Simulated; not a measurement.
Related calculations, starting from CaTiO3 (I4/mcm).

It takes space group I4/mcm (No. 140, tetragonal). Conventional cell: a = 5.498 Å, b = 5.498 Å, c = 7.783 Å, α = 90.00°, β = 90.00°, γ = 90.00°. Nearest to Ca lie 12 O at 2.63 to 2.87 Å. Nearest to Ti lie 6 O at 1.95 Å. Nearest to O lie 2 Ti at 1.95 Å and 4 Ca at 2.75 Å. Nearest to O lie 2 Ti at 1.95 Å and 4 Ca at 2.63 to 2.87 Å. Farther neighbours and most contacts between anions are not listed.

```
Ca Ti O
1.0
    -2.74920    2.74920    3.89140
     2.74920   -2.74920    3.89140
     2.74920    2.74920   -3.89140
Ca Ti O
2 2 6
Direct
  0.75000 0.25000 0.50000
  0.25000 0.75000 0.50000
  0.00000 0.00000 0.00000
  0.50000 0.50000 0.00000
  0.25000 0.25000 0.00000
  0.75000 0.75000 0.00000
  0.72840 0.22840 0.95680
  0.22840 0.27160 0.50000
  0.27160 0.77160 0.04320
  0.77160 0.72840 0.50000
```

The cell and positions come from the Crystallography Open Database and are kept as given unless a step says otherwise.

G0W0 on LDA, 4×4×4 mesh, hard PAW files, bands and screening cutoff raised together. Program: an electronic-structure code.

```tsv
run	1000 / bands	G0W0 gap (eV)
2018 bands, 380 eV	0.4955	3.663
1225 bands, 270 eV	0.8163	3.633
348 bands, 110 eV	2.874	3.539
```

**Question.** Fit the values against 1000 / bands by a straight line and predict the withheld run, 739 bands, 190 eV (1000 / bands = 1.353). How good is the prediction?

Least squares: the means are x = 1.395 and y = 3.612 eV; Σ(x − x̄)(y − ȳ) = -0.1667 and Σ(x − x̄)² = 3.33, so the slope is -0.05006.

G0W0: 3.681 −0.0501 x eV, with an r.m.s. residual of 0.006 eV. It predicts 3.614 eV; the run gave 3.592 eV, a miss of −0.022 eV, 18 % of the range of the series. The form is too simple for this series.

With all rows in place the slope between neighbours lies between -0.09333 and -0.03519, so the series is no line and its intercept is not to be trusted; the two rows nearest to it give 3.709 eV.

Limits: not at the basis limit.

[Paths, hosts, dates, memory and timing lines, banners, echoed tables and standing remarks are left out of the program output.]

Wall times in the study that this comes from, which may hold more runs than are used here (G0W0, LDA, CaTiO3, 10 atoms, k-mesh 4×4×4, cutoff 930 eV, contour deformation), all on 1 × NVIDIA H100 80GB HBM3 (shared by up to 3 runs) with 4 threads of AMD EPYC 7R13 (Zen 3), shared host:

| empty bands | screening cutoff | wall time |
| --- | --- | --- |
| 308 | 110 eV | 30 s |
| 699 | 190 eV | 70 s |
| 1185 | 270 eV | 2.2 min |
| 1978 | 380 eV | 3.2 min |

[Logs are printed without paths, hosts, clocks, repeated set-up lines and the standing remarks that a program may print on its own settings, such as how far it seeks lower states.]

[Runs of the session that timed out or met a known fault of the program may be left out.]

[Cells called generated may have been cut or substituted from an entry of the Crystallography Open Database or the Materials Project.]

[Hosts, paths, dates, database ids (printed as entryN), source tags and the programs' standing remarks are cut or masked in the printed files.]
